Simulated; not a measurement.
# Be2B (Fm-3m): from the cell to its phonons, part 2 of 2

Aim: the vibrations of Be2B (Fm-3m), their spectra, and whether the structure is stable.

DFT PBEsol, scalar-relativistic, plane waves, PAW; PAW set soft_1.

So far. Step 4 (Tight relaxation): The forces vanish by symmetry and the pressure is -0.005 GPa, within the tolerances set. The cell now holds 7.86 Å³/atom. Step 5 (Linear response at the zone centre): Before it was imposed, the acoustic sum rule was missed by 2.3e-5 eV/Å². Small misses are needed for a sound result but don't prove that mesh and cutoff are converged. The lowest optical mode is real, 512 cm⁻¹. The relaxed cell has a = 4.553 Å (conventional setting).

### 6. Response at finite wavevector

Stability and thermal properties need the whole zone. Linear response on a 4×4×4 q mesh gives force constants as far as a supercell of that size would.

Contents of input.yaml:

```yaml
crystal:
  lattice:
    - [0.0, 2.2763530371, 2.2763530371]
    - [2.2763530371, 0.0, 2.2763530371]
    - [2.2763530371, 2.2763530371, 0.0]
  atoms:
    - { symbol: Be, position: [0.25, 0.25, 0.25] }
    - { symbol: Be, position: [0.75, 0.75, 0.75] }
    - { symbol: B, position: [0.0, 0.0, 0.0] }
kpoints:
  mp_grid: { grid: [16, 16, 16] }
hamiltonian:
  xc: pbesol
  pseudopotentials: { kind: paw, paw: { folder: soft_1 }, xc_functional: pbe }
scf:
  occupations: { method: methfessel_paxton, width: 0.2 }
output:
  eigenvalues: true
phonons:
  method: dfpt
  qmesh: [4, 4, 4]
  temperatures: { t_max: 1000, t_step: 50 }
  qpath:
    path:
      - [[0.0, 0.0, 0.0], [0.5, 0.0, 0.5], [0.625, 0.25, 0.625]]
      - [[0.375, 0.375, 0.75], [0.0, 0.0, 0.0], [0.5, 0.5, 0.5], [0.5, 0.25, 0.75], [0.5, 0.0, 0.5]]
    npoints: 10
```

Launch:

```
$ dft run input.yaml --threads 4 --pin off --max-ram 10240MiB --backend cpu --events-out ev --progress --plain --runs-dir out
```

Numbers of over 12 decimals in the logs are rounded to 6 here.

What it wrote:

```text
[...]
Crystal: 3 atoms, lattice volume = 23.591 Å³
Basis set: ecut = 420 eV, 459 PW (Γ), exchange–correlation on 48×48×48 points (8 copies of the dense FFT grid, shifted against one another)
Bands: 8, of which v1, the nominal top of the filled ones, is band 4 counted from 1 (3 counted from 0)
Symmetry: 48 space group operations
k-points: 145 of 4096
[...]
SCF iter   1: F=—  HF=-333.511160 eV  |F-HF|=—  |Δ(HF+E_count)|=         —  Δρ=4.83e-2  dr2=8.17e-1  ethr=3.10e-3  ⟨swp⟩=5.2  Hψ=8098  notcnv=0
[...]
SCF iter   7: F=-333.216153 eV  HF=-333.216153 eV  |F-HF|=1.14e-13  |Δ(HF+E_count)|=  1.05e-10  S|Δr|=    0.00e0  Δρ=7.83e-8  dr2=7.48e-13  ethr=1.00e-12  ⟨swp⟩=6.1  Hψ=4213  notcnv=0
SCF 1 converged in 7 iterations: F = -333.216153 eV  dr2 = 7.48e-13
[...]
phonons: the bands overlap, so this run is a metal and interpolates without the dipole-dipole term. If the crystal is really an insulator or semiconductor, its LO-TO splitting is missing
NSCF: frozen V_eff on 145 k-points
[...]
DFPT response loops at q = (0, 0, 0) (fractional): preconditioner auto → Kerker (q_TF=auto, 2.228 Å⁻¹) (partly filled bands, converged f_vac=0.000); β = 1.00, the filter's whole step (`scf.mixing.beta` (0.50) is not read by the response loops under this deck's `scf.mixing.preconditioner`; to damp them name `kerker` or `kerker_dos`, under which they read `scf.mixing.beta`, and type it under 1.00, their step now; both keys bind the ground state too); Broyden in place of MSR1
[...]
SCF converged after 7 iterations
[...]
Free energy (F): -333.216153 eV
[...]
Internal energy: -333.215738 eV  (E = F + TS)
E sigma→0 (E₀):  -333.216049 eV
Entropy (-TS):   -0.000416 eV (-0.139 meV/atom)
Fermi energy:    6.924932 eV
[...]
--- Band table (eV; the first three rows and the last of 145) ---
[...]
--- Phonons (Γ-DFPT): 2 representative perturbations + reference (Σ response iterations 5) ---
  ASR residual: 2.353e-5 → 0.000e0 eV/Å²; symmetrization residual: 1.335e-7 eV/Å²
  ASR residual per site (eV/Å²): 3.71e-6 3.71e-6 2.35e-5
  Γ frequencies (cm⁻¹): 0.00 0.00 0.00 512.15 512.15 512.15 704.14 704.14 704.14
--- Phonons (arbitrary-q DFPT): 8 irreducible q on the 4×4×4 mesh ---
  q = [0.0000, 0.0000, 0.0000] (star 1, of the zone-centre solve; hermiticity 2.17e-8, symmetrization 2.74e-15): 0.00 0.00 0.00 512.15 512.15 512.15 704.14 704.14 704.14
  q = [0.0000, 0.0000, 0.2500] (star 8, 2 solved perturbations on 2176 of 4096 k-point pairs; hermiticity 1.17e-8, symmetrization 2.81e-15): 220.59 220.59 360.12 486.52 493.87 493.87 642.35 705.41 705.41
[...]
q = [0.0000, 0.2500, 0.2500] (star 6, 4 solved perturbations in 3616 linear systems a pass and spin channel, the states on 1160 of 4096 k-point pairs; hermiticity 1.34e-8, symmetrization 3.92e-15): 285.89 285.89 385.34 469.91 503.01 503.01 668.48 690.57 690.57
[...]
sum rule: each row above includes the acoustic sum rule's correction from the zone centre's row sums; it moved no ω² by more than (0.77 cm⁻¹)²
  mesh force constants: q→R imaginary residual 2.04e-18; ASR residual 2.353e-5 → 0.000e0 eV/Å²; symmetrization residual 3.553e-15 eV/Å²
  interpolated dispersion: 62 rows × 9 modes
  density of states and harmonic sums: on the 24×24×24 q-mesh, interpolated from the force constants of a 4×4×4 supercell (no non-analytic term)
  largest difference from the sums on the solved wave vectors: F 8.36e-3 eV, S 1.24e-5 and C_V 4.02e-6 eV/K
  zero-point energy: 0.290682 eV/cell   skipped modes (ω ≤ 0): 3   left out of the sums: 2.41e-5 of the cell's modes: C_V's classical limit lies that fraction below 3 k_B per atom; for a crystal, a wire or a layer, F and S can be off by more, and a phonons.interpolated_qmesh denser along its periods is the remedy for the sampling
```

Run time: 94 s. Hardware: 4 threads of AMD EPYC 7R13 (Zen 3), shared host; peak memory 2.1 GiB.

This step gave:

```
sum-rule residual before enforcement                    : 2.35e-5 eV/Å²
lowest frequency on the path                            : 0 cm⁻¹
highest frequency on the path or at a solved wavevector : 720.7 cm⁻¹
mean frequency                                          : 521 cm⁻¹
Debye temperature (second moment)                       : 1000 K
logarithmic mean frequency                              : 500.6 cm⁻¹
lowest mode on the q mesh (acoustic modes at Γ apart)   : 220.6 cm⁻¹
zero-point energy per atom                              : 96.89 meV
heat capacity at 300 K                                  : 15.21 J/(mol atoms K)
vibrational entropy at 300 K                            : 8.883 J/(mol atoms K)
```

Frequencies (cm⁻¹) solved at each irreducible wavevector; negative means imaginary. Frequencies by wavevector, by row:

| q in reciprocal lattice units | star | mode 1 | mode 2 | mode 3 | mode 4 | mode 5 | mode 6 | mode 7 | mode 8 | mode 9 |
| --- | --- | --- | --- | --- | --- | --- | --- | --- | --- | --- |
| 0 0 0 | 1 | 0 | 0 | 0 | 512.1 | 512.1 | 512.1 | 704.1 | 704.1 | 704.1 |
| 0 0 0.25 | 8 | 220.6 | 220.6 | 360.1 | 486.5 | 493.9 | 493.9 | 642.4 | 705.4 | 705.4 |
| 0 0 -0.5 | 4 | 331.7 | 331.7 | 481.1 | 481.1 | 506.1 | 566.9 | 662.5 | 702.7 | 702.7 |
| 0 0.25 0.25 | 6 | 285.9 | 285.9 | 385.3 | 469.9 | 503 | 503 | 668.5 | 690.6 | 690.6 |
| 0 0.25 -0.5 | 24 | 382.9 | 391.4 | 465.4 | 465.9 | 521 | 548.3 | 655.2 | 692.5 | 697 |
| 0 0.25 -0.25 | 12 | 329.5 | 363.9 | 455.1 | 488.2 | 496.5 | 501.2 | 654.6 | 660.4 | 714.7 |
| 0 -0.5 -0.5 | 3 | 419.4 | 419.4 | 481.3 | 481.3 | 482.9 | 514.3 | 652.1 | 686.9 | 686.9 |
| 0.25 -0.5 -0.25 | 6 | 413.2 | 434.7 | 471.5 | 471.5 | 493.2 | 614.9 | 660.4 | 660.4 | 700.2 |

Interpolated from a 4×4×4 q mesh. The phonon branches at the labelled points (cm⁻¹):

| point | branch 1 | branch 2 | branch 3 | branch 4 | branch 5 | branch 6 | branch 7 | branch 8 | branch 9 |
| --- | --- | --- | --- | --- | --- | --- | --- | --- | --- |
| Γ | 0 | 0 | 0 | 512 | 512 | 512 | 704 | 704 | 704 |
| halfway | 286 | 286 | 385 | 470 | 503 | 503 | 668 | 691 | 691 |
| X | 419 | 419 | 481 | 481 | 483 | 514 | 652 | 687 | 687 |
| halfway | 422 | 429 | 470 | 470 | 487 | 548 | 651 | 688 | 690 |
| U | 429 | 434 | 439 | 476 | 501 | 576 | 647 | 688 | 698 |
| jump to K | 429 | 434 | 439 | 476 | 501 | 576 | 647 | 688 | 698 |
| halfway | 255 | 295 | 412 | 478 | 487 | 489 | 649 | 666 | 721 |
| Γ | 0 | 0 | 0 | 512 | 512 | 512 | 704 | 704 | 704 |
| halfway | 221 | 221 | 360 | 486 | 494 | 494 | 642 | 705 | 705 |
| L | 332 | 332 | 481 | 481 | 506 | 567 | 662 | 703 | 703 |
| halfway | 373 | 394 | 458 | 468 | 538 | 553 | 668 | 676 | 705 |
| W | 413 | 435 | 472 | 472 | 493 | 615 | 660 | 660 | 700 |
| halfway | 417 | 446 | 452 | 477 | 488 | 571 | 650 | 682 | 696 |
| X | 419 | 419 | 481 | 481 | 483 | 514 | 652 | 687 | 687 |

The phonon branches as a text plot (rows in cm⁻¹):

```
    706 |****** **      ***************************************
    676 |   ****  ************* *****    **      ********* ******
    646 |       ******************         ******         *******
    616 |                                                ***
    586 |                ***                            *   **
    556 |              **   *                  *********      *
    526 |**         ***      **      ****     *    ******      **
    495 | ****************************  ***********      ********
    465 |    *******  *****  ****             *   ***************
    435 |       *     *******                            ********
    405 |         *****    **   *            *        ***********
    375 |      * *          ***                      ***
    345 |       *            *** *          *    *****
    315 |    **                *               **
    285 |      *                *          *  *
    255 |                       ****         *
    225 |   ***                           * *
    195 |   *                    ****
    165 |  *                      **     * *
    135 |  *                        *     *
    105 |                           **   *
     75 | *                          *  *
     45 |                            *  *
     15 |*                            **
         Γ           X  U|K            Γ         L        W     X
```

The phonon density of states has structure finer than the step of the table below, so its rows give means over 25 cm⁻¹, whole bins alone (the curve runs from 5 to 725 cm⁻¹). Peaks (cm⁻¹: height): 415.0: 0.0242, 475.0: 0.0727, 655.0: 0.0564, 705.0: 0.0602.

Tetrahedra on a 24×24×24 mesh, mean over bins of 10 cm-1. Interpolated from a 4×4×4 q mesh. Phonon density of states against wavenumber; means over each step:

wavenumber (cm⁻¹), phonon density of states (1/cm⁻¹/cell) and a bar:
```
       25     0.0000 
       50     0.0001 
       75     0.0002 
      100     0.0004 
      125     0.0007 
      150     0.0010 #
      175     0.0014 #
      200     0.0019 #
      225     0.0026 #
      250     0.0034 ##
      275     0.0045 ##
      300     0.0062 ###
      325     0.0094 #####
      350     0.0122 #######
      375     0.0132 #######
      400     0.0171 #########
      425     0.0133 #######
      450     0.0189 ##########
      475     0.0553 ##############################
      500     0.0409 ######################
      525     0.0174 #########
      550     0.0112 ######
      575     0.0067 ####
      600     0.0021 #
      625     0.0012 #
      650     0.0312 #################
      675     0.0346 ###################
      700     0.0454 #########################
```

The partial phonon density of states has structure finer than the step of the table below, so its rows give means over 25 cm⁻¹, whole bins alone (the curve runs from -10 to 752 cm⁻¹). Peaks (cm⁻¹: height): B 474.1: 0.00777, 656.3: 0.0352, 704.2: 0.0301; Be 411.8: 0.0187, 474.1: 0.0568, 699.4: 0.0227.

Phonopy on the run's constants, 21x21x21 mesh, Gaussian sigma 5.4 cm-1. Interpolated from a 4×4×4 q mesh. Table of partial phonon density of states by wavenumber; means over each step; values in 1/cm⁻¹/cell:

| wavenumber (cm⁻¹) | B | Be |
| --- | --- | --- |
| 25 | 3.6e-6 | 5.4e-6 |
| 50 | 4.1e-5 | 7.0e-5 |
| 75 | 9.0e-5 | 1.5e-4 |
| 100 | 1.4e-4 | 2.4e-4 |
| 125 | 2.7e-4 | 4.5e-4 |
| 150 | 3.2e-4 | 5.2e-4 |
| 175 | 5.7e-4 | 9.4e-4 |
| 200 | 7.7e-4 | 0.00124 |
| 225 | 9.1e-4 | 0.00147 |
| 250 | 0.00128 | 0.00208 |
| 275 | 0.00170 | 0.00279 |
| 300 | 0.00238 | 0.00396 |
| 325 | 0.00350 | 0.00589 |
| 350 | 0.00437 | 0.00781 |
| 375 | 0.00421 | 0.00882 |
| 400 | 0.00379 | 0.0131 |
| 425 | 0.00222 | 0.0113 |
| 450 | 0.00249 | 0.0159 |
| 475 | 0.00651 | 0.0490 |
| 500 | 0.00402 | 0.0374 |
| 525 | 0.00211 | 0.0148 |
| 550 | 0.00117 | 0.0101 |
| 575 | 3.6e-4 | 0.00630 |
| 600 | 8.7e-5 | 0.00214 |
| 625 | 5.0e-4 | 3.2e-4 |
| 650 | 0.0243 | 0.00795 |
| 675 | 0.0213 | 0.0124 |
| 700 | 0.0265 | 0.0198 |
| 725 | 0.00417 | 0.00299 |

Harmonic thermodynamic functions per atom, from the density of states. Interpolated from a 4×4×4 q mesh. Thermodynamic functions, by row:

| T (K) | F_vib (meV/atom) | S (J/mol-atom/K) | C_V (J/mol-atom/K) |
| --- | --- | --- | --- |
| 0 | 96.89 | 0 | 0 |
| 50 | 96.89 | 0.043 | 0.145 |
| 100 | 96.78 | 0.493 | 1.723 |
| 200 | 94.76 | 3.902 | 9.258 |
| 300 | 88.17 | 8.883 | 15.21 |
| 400 | 76.39 | 13.77 | 18.63 |
| 500 | 59.79 | 18.16 | 20.6 |
| 600 | 38.92 | 22.03 | 21.8 |
| 700 | 14.27 | 25.46 | 22.58 |
| 800 | -13.72 | 28.51 | 23.1 |
| 900 | -44.71 | 31.25 | 23.47 |
| 1000 | -78.41 | 33.74 | 23.74 |

Harmonic mean-square displacement, third of the trace. Interpolated from a 4×4×4 q mesh. Mean square displacements, by row:

| T (K) | Be1 U_eq (Å²) | Be2 U_eq (Å²) | B3 U_eq (Å²) |
| --- | --- | --- | --- |
| 0 | 0.00408 | 0.00408 | 0.00305 |
| 100 | 0.00419 | 0.00419 | 0.00315 |
| 300 | 0.00564 | 0.00564 | 0.00424 |
| 600 | 0.00926 | 0.00926 | 0.00686 |

Symmetry leaves 8 wavevectors to solve. The lowest mode among them, the acoustic zeros apart, lies at q = (0, 0, 0.25) and is real, 221 cm⁻¹.

### 7. Finite displacements in a supercell

Finite displacements in a 2×2×2 supercell give force constants from forces alone. They are exact at the wavevectors that the supercell holds, where they check the linear-response result.

Changes to input.yaml since step 6:

```diff
@@ -19,4 +19,4 @@
 phonons:
-  method: dfpt
-  qmesh: [4, 4, 4]
+  method: fd
+  supercell: [2, 2, 2]
   temperatures: { t_max: 1000, t_step: 50 }
```

What it wrote:

```text
[...]
Crystal: 24 atoms, lattice volume = 188.729 Å³
Basis set: ecut = 420 eV, 3695 PW (Γ), exchange–correlation on 90×90×90 points (8 copies of the dense FFT grid, shifted against one another)
Bands: 36, of which v1, the nominal top of the filled ones, is band 28 counted from 1 (27 counted from 0)
Symmetry: 384 space group operations
k-points: 29 of 512
[...]
SCF iter   1: F=—  HF=-2665.729226 eV  |F-HF|=—  |Δ(HF+E_count)|=         —  Δρ=9.35e-8  dr2=7.65e-12  ethr=1.12e-12  ⟨swp⟩=6.8  Hψ=3581  notcnv=0
[...]
SCF iter   2: F=-2665.729226 eV  HF=-2665.729226 eV  |F-HF|=1.36e-12  |Δ(HF+E_count)|=  1.82e-12  S|Δr|=    0.00e0  Δρ=5.16e-8  dr2=2.05e-12  ethr=1.00e-12  ⟨swp⟩=3.0  Hψ=2702  notcnv=0
SCF 1 converged in 2 iterations: F = -2665.729226 eV  dr2 = 2.05e-12
[...]
Symmetry: 8 space group operations
k-points: 59 of 512 (time reversal used)
[...]
SCF iter   7: F=-2665.729181 eV  HF=-2665.729181 eV  |F-HF|=0.00e0  |Δ(HF+E_count)|=  2.27e-12  S|Δr|=    0.00e0  Δρ=1.56e-8  dr2=7.42e-13  ethr=1.00e-12  ⟨swp⟩=5.1  Hψ=8746  notcnv=0
SCF 2 converged in 7 iterations: F = -2665.729181 eV  dr2 = 7.42e-13
[...]
Symmetry: 6 space group operations
k-points: 65 of 512 (time reversal used)
[...]
SCF iter   7: F=-2665.729200 eV  HF=-2665.729200 eV  |F-HF|=1.36e-12  |Δ(HF+E_count)|=  3.64e-12  S|Δr|=    0.00e0  Δρ=3.04e-8  dr2=3.28e-12  ethr=1.00e-12  ⟨swp⟩=5.1  Hψ=9617  notcnv=0
SCF 3 converged in 7 iterations: F = -2665.729200 eV  dr2 = 3.28e-12
[...]
SCF iter   5: F=-2665.729200 eV  HF=-2665.729200 eV  |F-HF|=0.00e0  |Δ(HF+E_count)|=  1.36e-12  S|Δr|=    0.00e0  Δρ=1.32e-8  dr2=3.04e-13  ethr=1.00e-12  ⟨swp⟩=4.7  Hψ=8398  notcnv=0
SCF 4 converged in 5 iterations: F = -2665.729200 eV  dr2 = 3.04e-13
[...]
SCF converged after 2 iterations
[...]
Free energy (F): -2665.729226 eV
[...]
Internal energy: -2665.725901 eV  (E = F + TS)
E sigma→0 (E₀):  -2665.728395 eV
Entropy (-TS):   -0.003326 eV (-0.139 meV/atom)
Fermi energy:    6.924931 eV
[...]
--- Band table (eV; the first three rows and the last of 29) ---
  k-point 0: bands = [... 24 lower, 7.5216, 7.5216, 7.5216, 7.5216, 7.5216, 9.7554, 9.7554, 9.7554, ... 4 higher]
  k-point 1: bands = [... 24 lower, 7.2815, 7.2815, 7.2815, 7.5605, 7.5605, 8.8911, 9.5025, 9.5025, ... 4 higher]
  k-point 2: bands = [... 24 lower, 6.7284, 6.7284, 6.7284, 7.4719, 7.6796, 7.6796, 9.0275, 9.0275, ... 4 higher]
  k-point 28: bands = [... 24 lower, 5.3151, 5.3151, 5.3151, 5.3151, 7.3974, 7.3974, 7.3974, 7.3974, ... 4 higher]
--- Phonons: 3 displaced members + reference (amplitude 0.0025 Å, Σ member SCF iterations 19) ---
  symmetry images taken by strict's conditions (phonons.symmetry_images: auto; settled by no image being taken that strict refuses)
  ASR residual: 8.311e-5 → 0.000e0 eV/Å²; symmetrization residual: 1.943e-5 eV/Å²
  largest component of a force at the reference: 3.6e-17 eV/Å
  ASR residual per site (eV/Å²): 8.31e-5 8.31e-5 2.88e-5
  Γ frequencies (cm⁻¹): 0.00 0.00 0.00 512.15 512.15 512.15 704.14 704.14 704.14
[...]
```

It took 18 s on 4 threads; peak memory 0.84 GiB.

This step gave:

| Item | Value |
| --- | --- |
| atoms in the supercell | 24 |
| sum-rule residual before enforcement | 8.31e-5 eV/Å² |
| highest frequency on the path or at a solved wavevector | 704.1 cm⁻¹ |

Interpolated from a 2×2×2 supercell, rough between the solved points. Phonon branches along the path, in cm⁻¹:

| point | branch 1 | branch 2 | branch 3 | branch 4 | branch 5 | branch 6 | branch 7 | branch 8 | branch 9 |
| --- | --- | --- | --- | --- | --- | --- | --- | --- | --- |
| Γ | 0 | 0 | 0 | 512 | 512 | 512 | 704 | 704 | 704 |
| halfway | 252 | 252 | 345 | 502 | 540 | 540 | 690 | 690 | 694 |
| X | 419 | 419 | 481 | 481 | 483 | 514 | 652 | 687 | 687 |
| halfway | 426 | 429 | 469 | 480 | 480 | 530 | 653 | 683 | 687 |
| U | 432 | 434 | 452 | 477 | 488 | 551 | 659 | 674 | 687 |
| jump to K | 432 | 434 | 452 | 477 | 488 | 551 | 659 | 674 | 687 |
| halfway | 231 | 271 | 388 | 512 | 525 | 542 | 690 | 692 | 696 |
| Γ | 0 | 0 | 0 | 512 | 512 | 512 | 704 | 704 | 704 |
| halfway | 200 | 200 | 337 | 517 | 517 | 544 | 691 | 700 | 700 |
| L | 332 | 332 | 481 | 481 | 506 | 567 | 662 | 703 | 703 |
| halfway | 372 | 385 | 475 | 482 | 528 | 539 | 663 | 686 | 692 |
| W | 449 | 454 | 465 | 468 | 468 | 553 | 664 | 664 | 684 |
| halfway | 431 | 438 | 464 | 477 | 481 | 537 | 654 | 679 | 686 |
| X | 419 | 419 | 481 | 481 | 483 | 514 | 652 | 687 | 687 |

The phonon branches as a text plot (rows in cm⁻¹):

```
    689 |********************************************************
    660 |         ***********                  ******************
    631 |
    601 |
    572 |                                     ******
    543 |   *****      *************       ***      ***********
    513 |******* ******     *******************  ********      **
    484 |       ***************                *********** ******
    455 |        *     *****   *                        *******
    425 |            *******                  *         *   *****
    396 |       *   *      **   *            *        ***
    367 |         **        ***                     ***
    337 |      * *           **  *          *   *****
    308 |       *              *               *
    279 |    **                **          *  *
    249 |      *                  **         *
    220 |   *                   **        *
    191 |    **                  *          *
    161 |  **                     ***      *
    132 |                         **     **
    103 |  *                        *
     73 | *                          *  **
     44 | *                          *  *
     15 |*                            **
         Γ           X  U|K            Γ         L        W     X
```

Tetrahedra on a 24×24×24 mesh, mean over bins of 10 cm-1. Interpolated from a 2×2×2 supercell, rough between the solved points. Phonon density of states against wavenumber; read off at these points:

| wavenumber (cm⁻¹) | phonon density of states (1/cm⁻¹/cell) |
| --- | --- |
| 5 | 0 |
| 35 | 6.0e-5 |
| 75 | 3.5e-4 |
| 105 | 6.8e-4 |
| 135 | 0.00114 |
| 175 | 0.00196 |
| 205 | 0.00276 |
| 235 | 0.00375 |
| 275 | 0.00559 |
| 305 | 0.00767 |
| 335 | 0.0122 |
| 375 | 0.0127 |
| 405 | 0.0128 |
| 425 | 0.0134 |
| 435 | 0.00946 |
| 475 | 0.0390 |
| 485 | 0.0604 |
| 505 | 0.0432 |
| 535 | 0.0339 |
| 575 | 0 |
| 605 | 0 |
| 635 | 0 |
| 675 | 0.0467 |
| 685 | 0.0974 |
| 705 | 0.0143 |

At Γ the two methods differ by at most 0.0 cm⁻¹.

### 8. What came out

- space group after relaxation (within 0.01 Å): Fm-3m
- volume per atom: 7.86 Å³
- electronic character: no gap on this mesh
- highest optical mode at the zone centre (no LO-TO term): 704 cm⁻¹
- lowest optical zone-centre mode: 512 cm⁻¹
- lowest mode on the q mesh (acoustic modes at Γ apart): 221 cm⁻¹
- highest frequency on the path or at a solved wavevector: 721 cm⁻¹
- zero-point energy per atom: 96.9 meV
- heat capacity at 300 K: 15.2 J/(mol atoms K)
- vibrational entropy at 300 K: 8.88 J/(mol atoms K)
- Debye temperature (second moment): 1000 K
- imaginary modes on the 4×4×4 q mesh: none

In words: The structure is a minimum as far as tested: no mode is imaginary at the 8 irreducible wavevectors of the 4×4×4 mesh, and the softest away from the acoustic zeros lies at 221 cm⁻¹. The optical modes at Γ span 512 to 704 cm⁻¹. Finite displacements and linear response differ by 0.0 cm⁻¹ in the highest zone-centre mode. With no gap, or one that is small against the smearing, the frequencies hang on the k mesh and the smearing, most of all near Kohn anomalies. The phonon runs are without spin polarisation, although the cell has an odd electron count. The PAW files were made for PBE and serve the other functionals too. These are harmonic frequencies at zero temperature: anharmonic shifts, linewidths and thermal expansion are left out.

[Logs are printed without paths, hosts, clocks, repeated set-up lines and the standing remarks that a program may print on its own settings, such as how far it seeks lower states.]

[Hosts, paths, dates, database ids (printed as entryN), source tags and the programs' standing remarks are cut or masked in the printed files.]
